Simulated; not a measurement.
# V_F in MgF2 (P4_2/mnm), charge −1

One charge state (−1) of a vacancy in MgF2 (P4_2/mnm), run in a cell of 36 host atoms with 1 F taken out.

Calculated with an electronic-structure code; plane-wave PAW DFT, PBEsol; relaxation and single points of a defect supercell at fixed charge in a uniform background.

**1. The structure**

The cell holds 35 atoms: 12 Mg and 23 F. Cell: a = 6.561 Å, b = 6.561 Å, c = 9.191 Å, α = 90.0°, β = 90.0°, γ = 90.0°. It derives from MgF2 (space group P4_2/mnm). Nearest the centre at fractional (0.500, 0.303, 0.500): Mg14 at 1.99 Å, Mg16 at 2.00 Å, Mg27 at 2.00 Å, F20 at 2.58 Å, F17 at 2.82 Å, F22 at 2.82 Å, F28 at 2.82 Å, F33 at 2.82 Å. The cell carries charge −1.

The host's dielectric constants go in as inputs: (2.03, 2.03, 2.06) for the electrons alone, (5.73, 5.73, 4.84) with the ions, from a response run on this crystal (DFPT, PBEsol) at that run's own cell.

The cell's shortest repeat is 6.6 Å.

**2. Relaxing the atoms, PBEsol**

Each atom starts 0.05 Å or so off its site in a random direction: a symmetric start keeps its symmetry, and would miss off-centre moves and Jahn–Teller distortions. Forces are taken at one point at (¼, ¼, ¼). The cell holds 1 electron more than the neutral one, with a uniform background that keeps it neutral on the whole.

Contents of qm1.relax/input.yaml:

```yaml
crystal:
  lattice:
    - [4.63936861, 4.63936861, 0.0]
    - [-4.63936861, 4.63936861, 0.0]
    - [0.0, 0.0, 9.19092355]
  atoms:
    - { symbol: Mg, position: [0.0, 0.5, 0.16666667] }
    - { symbol: Mg, position: [0.5, 0.0, 0.16666667] }
    - { symbol: Mg, position: [0.0, 0.0, 0.0] }
    - { symbol: Mg, position: [0.5, 0.5, 0.0] }
    - { symbol: F, position: [0.19653738, 0.5, 0.0] }
    - { symbol: F, position: [0.69653738, 0.0, 0.0] }
    - { symbol: F, position: [0.0, 0.19653738, 0.16666667] }
    - { symbol: F, position: [0.5, 0.69653738, 0.16666667] }
    - { symbol: F, position: [0.30346262, 0.0, 0.0] }
    - { symbol: F, position: [0.80346262, 0.5, 0.0] }
    - { symbol: F, position: [0.0, 0.80346262, 0.16666667] }
    - { symbol: F, position: [0.5, 0.30346262, 0.16666667] }
    - { symbol: Mg, position: [0.0, 0.5, 0.5] }
    - { symbol: Mg, position: [0.5, 0.0, 0.5] }
    - { symbol: Mg, position: [0.0, 0.0, 0.33333333] }
    - { symbol: Mg, position: [0.5, 0.5, 0.33333333] }
    - { symbol: F, position: [0.19653738, 0.5, 0.33333333] }
    - { symbol: F, position: [0.69653738, 0.0, 0.33333333] }
    - { symbol: F, position: [0.0, 0.19653738, 0.5] }
    - { symbol: F, position: [0.5, 0.69653738, 0.5] }
    - { symbol: F, position: [0.30346262, 0.0, 0.33333333] }
    - { symbol: F, position: [0.80346262, 0.5, 0.33333333] }
    - { symbol: F, position: [0.0, 0.80346262, 0.5] }
    - { symbol: Mg, position: [0.0, 0.5, 0.83333333] }
    - { symbol: Mg, position: [0.5, 0.0, 0.83333333] }
    - { symbol: Mg, position: [0.0, 0.0, 0.66666667] }
    - { symbol: Mg, position: [0.5, 0.5, 0.66666667] }
    - { symbol: F, position: [0.19653738, 0.5, 0.66666667] }
    - { symbol: F, position: [0.69653738, 0.0, 0.66666667] }
    - { symbol: F, position: [0.0, 0.19653738, 0.83333333] }
    - { symbol: F, position: [0.5, 0.69653738, 0.83333333] }
    - { symbol: F, position: [0.30346262, 0.0, 0.66666667] }
    - { symbol: F, position: [0.80346262, 0.5, 0.66666667] }
    - { symbol: F, position: [0.0, 0.80346262, 0.83333333] }
    - { symbol: F, position: [0.5, 0.30346262, 0.83333333] }
  host:
    repeats: [1, 1, 3]
    atoms:
      - { symbol: Mg, position: [0.0, 0.5, 0.5] }
      - { symbol: Mg, position: [0.5, 0.0, 0.5] }
      # ... 10 more atoms of the perfect host
total_charge: -1
basis:
  ecutwfc: 420
  xc_grid: 2
hamiltonian:
  xc: pbesol
  pseudopotentials: { kind: paw, paw: { folder: soft_1 }, xc_functional: pbe }
kpoints:
  mp_grid: { grid: [1, 1, 1], shift: [0.25, 0.25, 0.25] }
scf:
  occupations: { method: fixed }
  max_iter: 80
output:
  forces: true
  charged_corrections:
    epsilon: [2.03, 2.03, 2.06]
    static_epsilon: [5.73, 5.73, 4.84]
    defect_position: [0.5, 0.303463, 0.5]
relax:
  f_tol: 0.02
  max_steps: 80
  random_displacement: { amplitude: 0.05, seed: 1210 }
checkpoint:
  write: "../qm1.relax.run"
  compress: false
  write_wavefunctions: true
  write_every: 100000
```

On the command line:

```sh
$ dft run input.yaml --threads 4 --pin off --max-ram 7536MiB --backend cpu --events-out ev --progress --plain --runs-dir out
```

Numbers of over 12 decimals in the logs are rounded to 6 here.

Output:

```text
[... repeated set-up lines and file paths are left out, and long positions are rounded to six places ...]
Engine: dft, aarch64-unknown-linux-gnu
Pseudopotentials: kind: paw
Pseudopotential: Mg, paw, valence charge 10, recommended cutoff 420 eV (normal), soft_1/Mg.paw
Pseudopotential: F, paw, valence charge 7, recommended cutoff 420 eV (normal), soft_1/F.paw
Functional definition: PBEsol
  exchange = pbesol_x
  correlation = pbesol_c
Crystal: 35 atoms, lattice volume = 395.646 Å³
Basis set: ecut = 420 eV, 7731 PW (Γ), exchange–correlation on 90×90×128 points (8 copies of the dense FFT grid, shifted against one another)
Bands: 176, of which v1, the nominal top of the filled ones, is band 141 counted from 1 (140 counted from 0)
Symmetry: 1 space group operations
k-points: 1
Non-local potential: Mg, projectors of the file, l = 0: 3, l = 1: 2, l = 2: 1
Non-local potential: F, projectors of the file, l = 0: 2, l = 1: 2, l = 2: 1
PAW form: soft (Blöchl's): semilocal exchange-correlation on the pseudo side does not see the compensation charge
PAW frozen core: Mg, regenerated for the run's functional, and the local potential with it (the file was generated under x = pbe(κ = 0.804, μ = 0.219515), c = pbe(β = 0.066725))
PAW frozen core: F, regenerated for the run's functional, and the local potential with it (the file was generated under x = pbe(κ = 0.804, μ = 0.219515), c = pbe(β = 0.066725))
PAW one-centre angular grid: Mg, 110 points (default); XC on 64 Gauss nodes
PAW one-centre angular grid: F, 110 points (default); XC on 64 Gauss nodes
Initial density: superposition of atomic densities (chi_scale 0.1, normalization cell, long waves kept (reshape's long-wave potential 0.43 eV rms))
Initial wavefunctions: pseudopotential atomic-orbital guess
Functional: x = pbesol(κ = 0.804, μ = 0.123457), c = pbesol(β = 0.046)
SCF iter   1: F=—  HF=-41417.219444 eV  |F-HF|=—  |Δ(HF+E_count)|=         —  Δρ=1.22e-1  dr2=4.47e1  ethr=3.10e-3  ⟨swp⟩=4.0  Hψ=525  notcnv=0  defer=32
preconditioner: auto → Resta (q_TF=auto, 2.579 Å⁻¹)  ε∞=3.0  [insulator: Δε(μ)=3.311 eV  Ē_g=17.859 eV  n_scr=122 (ndim 8)  ℏωp=25.5 eV  f_vac=0.007  ε∞_Penn≈3.0]
SCF iter   2: F=—  HF=-41404.042348 eV  |F-HF|=—  |Δ(HF+E_count)|=    1.32e1  Δρ=4.62e-2  dr2=8.27e0  ethr=3.10e-3  ⟨swp⟩=3.0  Hψ=326  notcnv=0  defer=33
SCF iter   3: F=—  HF=-41402.449080 eV  |F-HF|=—  |Δ(HF+E_count)|=    1.59e0  Δρ=1.88e-2  dr2=1.77e0  ethr=2.93e-3  ⟨swp⟩=3.0  Hψ=324  notcnv=0  defer=28
SCF iter   4: F=—  HF=-41402.032676 eV  |F-HF|=—  |Δ(HF+E_count)|=   4.16e-1  Δρ=3.78e-3  dr2=8.33e-2  ethr=6.28e-4  ⟨swp⟩=3.0  Hψ=331  notcnv=0  defer=32
SCF iter   5: F=—  HF=-41402.026090 eV  |F-HF|=—  |Δ(HF+E_count)|=   6.59e-3  Δρ=1.34e-3  dr2=8.18e-3  ethr=2.95e-5  ⟨swp⟩=3.0  Hψ=320  notcnv=0  defer=33
SCF iter   6: F=—  HF=-41402.027897 eV  |F-HF|=—  |Δ(HF+E_count)|=   1.81e-3  Δρ=6.04e-4  dr2=1.01e-3  ethr=2.90e-6  ⟨swp⟩=2.0  Hψ=220  notcnv=0  defer=33
SCF iter   7: F=—  HF=-41402.028460 eV  |F-HF|=—  |Δ(HF+E_count)|=   5.63e-4  Δρ=4.69e-4  dr2=4.84e-4  ethr=3.59e-7  ⟨swp⟩=2.0  Hψ=252  notcnv=0  defer=33
SCF iter   8: F=-41402.028415 eV  HF=-41402.028404 eV  |F-HF|=1.09e-5  |Δ(HF+E_count)|=   5.55e-5  Δρ=5.25e-5  dr2=7.29e-6  ethr=3.55e-9  ⟨swp⟩=3.0  Hψ=655  notcnv=0
SCF 1 converged in 8 iterations: F = -41402.028415 eV  dr2 = 7.29e-6
  greatest PAW one-centre occupation: 1.000 electrons in one spin orbital (limit 2), on the Mg atom at site 3 (counted from 0), in its partial waves of l = 0
relax step   1: F+E_penalty+E_count = -41402.02841501 eV  Δ(F+E_penalty+E_count) = +0.000e0 eV  max|allowed force component| = 1.395e0 eV/Å  Δτ_max = 0.0000 Å  (8 SCF iters, dr2 threshold 1.00e-5 eV, accepted)
[... the SCF cycles and remarks between the steps are left out from here to the last step ...]
relax step   2: F+E_penalty+E_count = -41402.50246761 eV  Δ(F+E_penalty+E_count) = -4.741e-1 eV  max|allowed force component| = 1.066e0 eV/Å  Δτ_max = 0.0642 Å  (6 SCF iters, dr2 threshold 1.00e-4 eV, accepted)
relax step   3: F+E_penalty+E_count = -41402.94626035 eV  Δ(F+E_penalty+E_count) = -4.438e-1 eV  max|allowed force component| = 3.030e-1 eV/Å  Δτ_max = 0.2000 Å  (6 SCF iters, dr2 threshold 7.10e-5 eV, accepted)
relax step   4: F+E_penalty+E_count = -41402.97559120 eV  Δ(F+E_penalty+E_count) = -2.933e-2 eV  max|allowed force component| = 1.567e-1 eV/Å  Δτ_max = 0.0759 Å  (5 SCF iters, dr2 threshold 7.41e-6 eV, accepted)
relax step   5: F+E_penalty+E_count = -41402.98218879 eV  Δ(F+E_penalty+E_count) = -6.598e-3 eV  max|allowed force component| = 1.480e-2 eV/Å  Δτ_max = 0.0191 Å  (5 SCF iters, dr2 threshold 1.98e-6 eV, accepted)
iter 1 solved again at ethr=4.65e-10 eV; its pass at ethr=3.10e-3 eV (dr2=1.31e-6 eV) is discarded
SCF iter   1: F=—  HF=-41402.981797 eV  |F-HF|=—  |Δ(HF+E_count)|=         —  Δρ=2.61e-5  dr2=1.35e-6  ethr=4.65e-10  ⟨swp⟩=2.0  Hψ=494  notcnv=0  defer=28
SCF iter   2: F=—  HF=-41402.982189 eV  |F-HF|=—  |Δ(HF+E_count)|=   3.92e-4  Δρ=1.31e-5  dr2=3.50e-7  ethr=4.65e-10  ⟨swp⟩=3.0  Hψ=354  notcnv=0  defer=28
SCF iter   3: F=—  HF=-41402.982189 eV  |F-HF|=—  |Δ(HF+E_count)|=   7.54e-8  Δρ=6.91e-6  dr2=1.04e-7  ethr=3.55e-11  ⟨swp⟩=4.0  Hψ=555  notcnv=0
SCF iter   4: F=-41402.982189 eV  HF=-41402.982189 eV  |F-HF|=7.82e-9  |Δ(HF+E_count)|=   7.71e-8  Δρ=2.47e-6  dr2=1.28e-8  ethr=3.55e-11  ⟨swp⟩=3.0  Hψ=462  notcnv=0
SCF 6 converged in 4 iterations: F = -41402.982189 eV  dr2 = 1.28e-8
relax step   6: F+E_penalty+E_count = -41402.98218931 eV  Δ(F+E_penalty+E_count) = -5.169e-7 eV  max|allowed force component| = 1.470e-2 eV/Å  Δτ_max = 0.0000 Å  (4 SCF iters, accepted)
NSCF: frozen V_eff on 1 k-points
the band table was solved once a step of the walk had ended and its energy, with any forces and stress, was formed, with the checks that follow a solve (808 applications of the Hamiltonian). They found nothing against the state; [...]
SCF converged after 4 iterations
Free energy (F): -41402.982189 eV
Harris-Foulkes:  -41402.982189 eV  (|F-HF|=7.82e-9)
Internal energy: -41402.982189 eV  (E = F + TS)
E sigma→0 (E₀):  -41402.982189 eV
Fermi energy:    7.495138 eV
--- Per-component energies (eV) ---
  E_band       = -4961.947784
  E_kinetic    = 5433.999886
  E_local      = -33065.923496  (includes V_loc(G=0)·N_el)
  E_nonlocal   = 4359.646948
  E_hartree    = 11593.311007
  E_xc         = -2084.383255
  E_vxc        = -2692.573719  (∫ρ·V_xc dr)
  E_paw        = -8039.714991  (= ΣΔE_a)
  E_vpaw       = -2183.727912  (= ΣTr[D̂ρ^β])
  E_aug_tail   = 0.014508  (compensation charges beyond the density's cutoff)
  E_ewald      = -19601.615326
  E_core_change = 1.682529  (= ΣΔE_core)
  E_smearing   = -0.000000  (= −TS)
  E_closure    = -0.000000  (closes the sum)
  E_deformation_potential = -12.604413  (in the stress; not in F)
  Σ components = -41402.982189   (vs F -41402.982189, Δ=0.00e0)
--- Forces (eV/Å), atoms counted from 1 ---
  atom   1  Mg    -0.00885934     0.00239303     0.00210047
  atom   2  Mg    -0.00137198     0.00248470    -0.00249190
  atom   3  Mg     0.00310777    -0.00270487     0.00094505
  atom   4  Mg     0.00566549    -0.00731737    -0.00196233
  atom   5  F     -0.00169465    -0.00463073     0.00178109
  atom   6  F      0.00503991     0.00057221    -0.00199626
  atom   7  F      0.00319893    -0.00200199     0.00404274
  atom   8  F     -0.00727160     0.00878377     0.00518293
  atom   9  F     -0.00106163    -0.00797472    -0.00190206
  atom  10  F      0.00407206     0.00311060     0.00026410
  atom  11  F     -0.00009125     0.00143967    -0.00239290
  atom  12  F      0.00492488    -0.00011717     0.01039972
  atom  13  Mg    -0.00618643     0.00649483    -0.00767590
  atom  14  Mg    -0.00713800     0.00563201     0.00980158
  atom  15  Mg     0.00461916    -0.00126736     0.00250474
  atom  16  Mg    -0.00046773     0.00726509    -0.00584719
  atom  17  F     -0.00367074    -0.00804477     0.00736376
  atom  18  F     -0.00480364    -0.00368263     0.01038772
  atom  19  F     -0.00974202     0.01008758    -0.00332379
  atom  20  F      0.01469440    -0.01253388    -0.00014062
  atom  21  F     -0.00251820     0.00215518     0.00319865
  atom  22  F      0.00935558     0.00040290     0.00704703
  atom  23  F      0.00182544    -0.00059973    -0.00237840
  atom  24  Mg    -0.00138810    -0.00208042     0.00106861
  atom  25  Mg     0.00005303    -0.00208224    -0.00335244
  atom  26  Mg     0.01081630    -0.00441147     0.00754687
  atom  27  Mg     0.00036723     0.00415773    -0.00923228
  atom  28  F     -0.00411608    -0.00696385     0.00033264
  atom  29  F      0.00099024     0.00104420    -0.01276832
  atom  30  F      0.00267352    -0.00074478    -0.00745155
  atom  31  F     -0.01068099     0.00975033     0.00322912
  atom  32  F     -0.00294922    -0.00154155    -0.00933478
  atom  33  F      0.00310718    -0.00027818     0.00215773
  atom  34  F     -0.00375037     0.00462912    -0.00299924
  atom  35  F      0.00320406    -0.00144198    -0.00412758
  max |Σ_I F_I| component: 4.68e-5 eV/Å
--- Charged-cell corrections in eV (Makov–Payne, q = -1.000 e, ε = [5.730, 5.730, 4.840]) ---
  F (periodic)     = -41402.982189  (uncorrected; the corrections below are reported, never added to it)
  E_corr1          = +0.480009  (monopole, q²α_M/2ε̄L, of the cell on which ε is isotropic)
  F Makov-Payne    = -41402.502180  (F + E_corr1; no measured alignment; for a localised charge, not one spread in a band: unchecked)
  no potential alignment in this run, which stands beside a crystal: run the host's input off dft write-host-input, and read the two finished runs by dft place-levels (neither reads a slab, a wire or a sheet, whose cell leaves a vacuum)
--- Band table (eV) ---
  k-point 0: bands = ["-68.7077", "-68.6160", "-68.6149", "-68.5936", [... 168 left out ...] "17.2270", "17.4011", "17.4635", "17.5822"]
--- Relaxed structure (6 steps of the walk, 6 accepted, 0 SCFs on fresh bases) ---
  F+E_penalty+E_count = -41402.98218931 eV   max|allowed force component| = 1.470e-2 eV/Å
  atoms:
    - { symbol: Mg, position: [0.000261, 0.502138, 0.166751] }
    - { symbol: Mg, position: [0.500045, -0.006061, 0.168494] }
    - { symbol: Mg, position: [8.014292780799965e-5, 0.001929, 0.000722] }
    - { symbol: Mg, position: [0.500214, 0.498239, 0.000771] }
    - { symbol: F, position: [0.195726, 0.500205, 0.000614] }
    - { symbol: F, position: [0.696909, -0.005694, 0.000826] }
    - { symbol: F, position: [-0.000105, 0.198116, 0.165649] }
    - { symbol: F, position: [0.499691, 0.690296, 0.167654] }
    - { symbol: F, position: [0.303281, -0.005095, 0.000799] }
    - { symbol: F, position: [0.804660, 0.500813, 0.000686] }
    - { symbol: F, position: [0.000372, 0.805064, 0.164163] }
    - { symbol: F, position: [0.500191, 0.298295, 0.162134] }
    - { symbol: Mg, position: [4.355844400455444e-5, 0.499479, 0.500711] }
    - { symbol: Mg, position: [0.500041, 0.038428, 0.500636] }
    - { symbol: Mg, position: [7.427413904101854e-5, -0.000982, 0.333824] }
    - { symbol: Mg, position: [0.500070, 0.486150, 0.345737] }
    - { symbol: F, position: [0.192967, 0.506478, 0.330364] }
    - { symbol: F, position: [0.701204, -0.004404, 0.328089] }
    - { symbol: F, position: [-0.000186, 0.195569, 0.500653] }
    - { symbol: F, position: [0.499643, 0.714974, 0.500773] }
    - { symbol: F, position: [0.299017, -0.004491, 0.328137] }
    - { symbol: F, position: [0.807253, 0.507198, 0.330214] }
    - { symbol: F, position: [0.000180, 0.804071, 0.500864] }
    - { symbol: Mg, position: [0.000263, 0.502427, 0.834561] }
    - { symbol: Mg, position: [0.500145, -0.005869, 0.833138] }
    - { symbol: Mg, position: [2.638338515775047e-5, -0.000482, 0.667560] }
    - { symbol: Mg, position: [0.500228, 0.486354, 0.656046] }
    - { symbol: F, position: [0.193066, 0.506243, 0.670903] }
    - { symbol: F, position: [0.701058, -0.004089, 0.673404] }
    - { symbol: F, position: [-0.000270, 0.198286, 0.835920] }
    - { symbol: F, position: [0.499927, 0.690355, 0.833689] }
    - { symbol: F, position: [0.299091, -0.003824, 0.673539] }
    - { symbol: F, position: [0.807486, 0.507115, 0.671095] }
    - { symbol: F, position: [0.000369, 0.805193, 0.837275] }
    - { symbol: F, position: [0.500409, 0.298415, 0.839289] }
```

Elapsed: 15 s, on 4 threads of Arm Neoverse V1, shared host; peak memory 0.68 GiB.

Step by step:

```
step  energy less that of the first step (eV)  largest force component (eV/Å)
   1                                   0.0000                          1.3952
   2                                  -0.4741                          1.0661
   3                                  -0.9178                          0.3030
   4                                  -0.9472                          0.1567
   5                                  -0.9538                          0.0148
   6                                  -0.9538                          0.0147
```

The atoms that moved most (Å, from the sites as typed, ahead of the random displacement, the mean shift of all atoms taken out):

```
atom      dx      dy      dz  length
Mg14  -0.178   0.177  -0.001   0.251
Mg16   0.065  -0.065   0.107   0.141
Mg27   0.064  -0.063  -0.104   0.138
 F20  -0.087   0.083   0.000   0.120
 F18   0.042   0.000  -0.055   0.069
 F21   0.000  -0.042  -0.055   0.069
 F32  -0.002  -0.039   0.056   0.069
 F29   0.040   0.001   0.055   0.068
```

The relaxed structure:

```xyz
35
Lattice="4.6394 4.6394 0.0000 -4.6394 4.6394 0.0000 0.0000 0.0000 9.1909" Properties=species:S:1:pos:R:3 pbc="T T T"
Mg   -2.3284    2.3308    1.5326
Mg    2.3480    2.2918    1.5486
Mg   -0.0086    0.0093    0.0066
Mg    0.0092    4.6322    0.0071
F    -1.4126    3.2287    0.0056
F     3.2596    3.2068    0.0076
F    -0.9196    0.9186    1.5225
F    -0.8843    5.5208    1.5409
F     1.4307    1.3834    0.0073
F     1.4097    6.0566    0.0063
F    -3.7333    3.7367    1.5088
F     0.9367    3.7045    1.4902
Mg   -2.3171    2.3175    4.6020
Mg    2.1416    2.4982    4.6013
Mg    0.0049   -0.0042    3.0682
Mg    0.0646    4.5754    3.1776
F    -1.4545    3.2450    3.0364
F     3.2736    3.2327    3.0154
F    -0.9082    0.9065    4.6015
F    -0.9990    5.6351    4.6026
F     1.4081    1.3664    3.0159
F     1.3921    6.0982    3.0350
F    -3.7295    3.7312    4.6034
Mg   -2.3297    2.3322    7.6704
Mg    2.3476    2.2931    7.6573
Mg    0.0024   -0.0021    6.1355
Mg    0.0644    4.5771    6.0297
F    -1.4529    3.2444    6.1662
F     3.2714    3.2335    6.1892
F    -0.9212    0.9187    7.6829
F    -0.8835    5.5222    7.6624
F     1.4053    1.3699    6.1904
F     1.3935    6.0989    6.1680
F    -3.7339    3.7373    7.6953
F     0.9371    3.7060    7.7138
```

The largest force component ends at 0.0147 eV/Å, within the tolerance of 0.02 eV/Å. The energy fell by 0.95 eV, counted from the randomly displaced start.

Neighbours of the ideal centre at the end:

```
atom  distance (Å)
Mg14         1.739
Mg16         1.857
Mg27         1.870
 F20         2.700
 F17         2.875
 F22         2.879
 F28         2.880
 F21         2.884
 F18         2.884
 F33         2.886
 F32         2.889
 F29         2.890
```

(Continued in part 2 of 2.)

[Logs are printed without paths, hosts, clocks, repeated set-up lines and the standing remarks that a program may print on its own settings, such as how far it seeks lower states.]

[Hosts, paths, dates, database ids (printed as entryN), source tags and the programs' standing remarks are cut or masked in the printed files.]

[A defect's name tells the site on which it was built; relaxed atoms can leave that site.]

[For some hosts the program warned that the k-mesh of the response run may be too coarse for force constants and the static dielectric constant; such warnings are not shown here.]
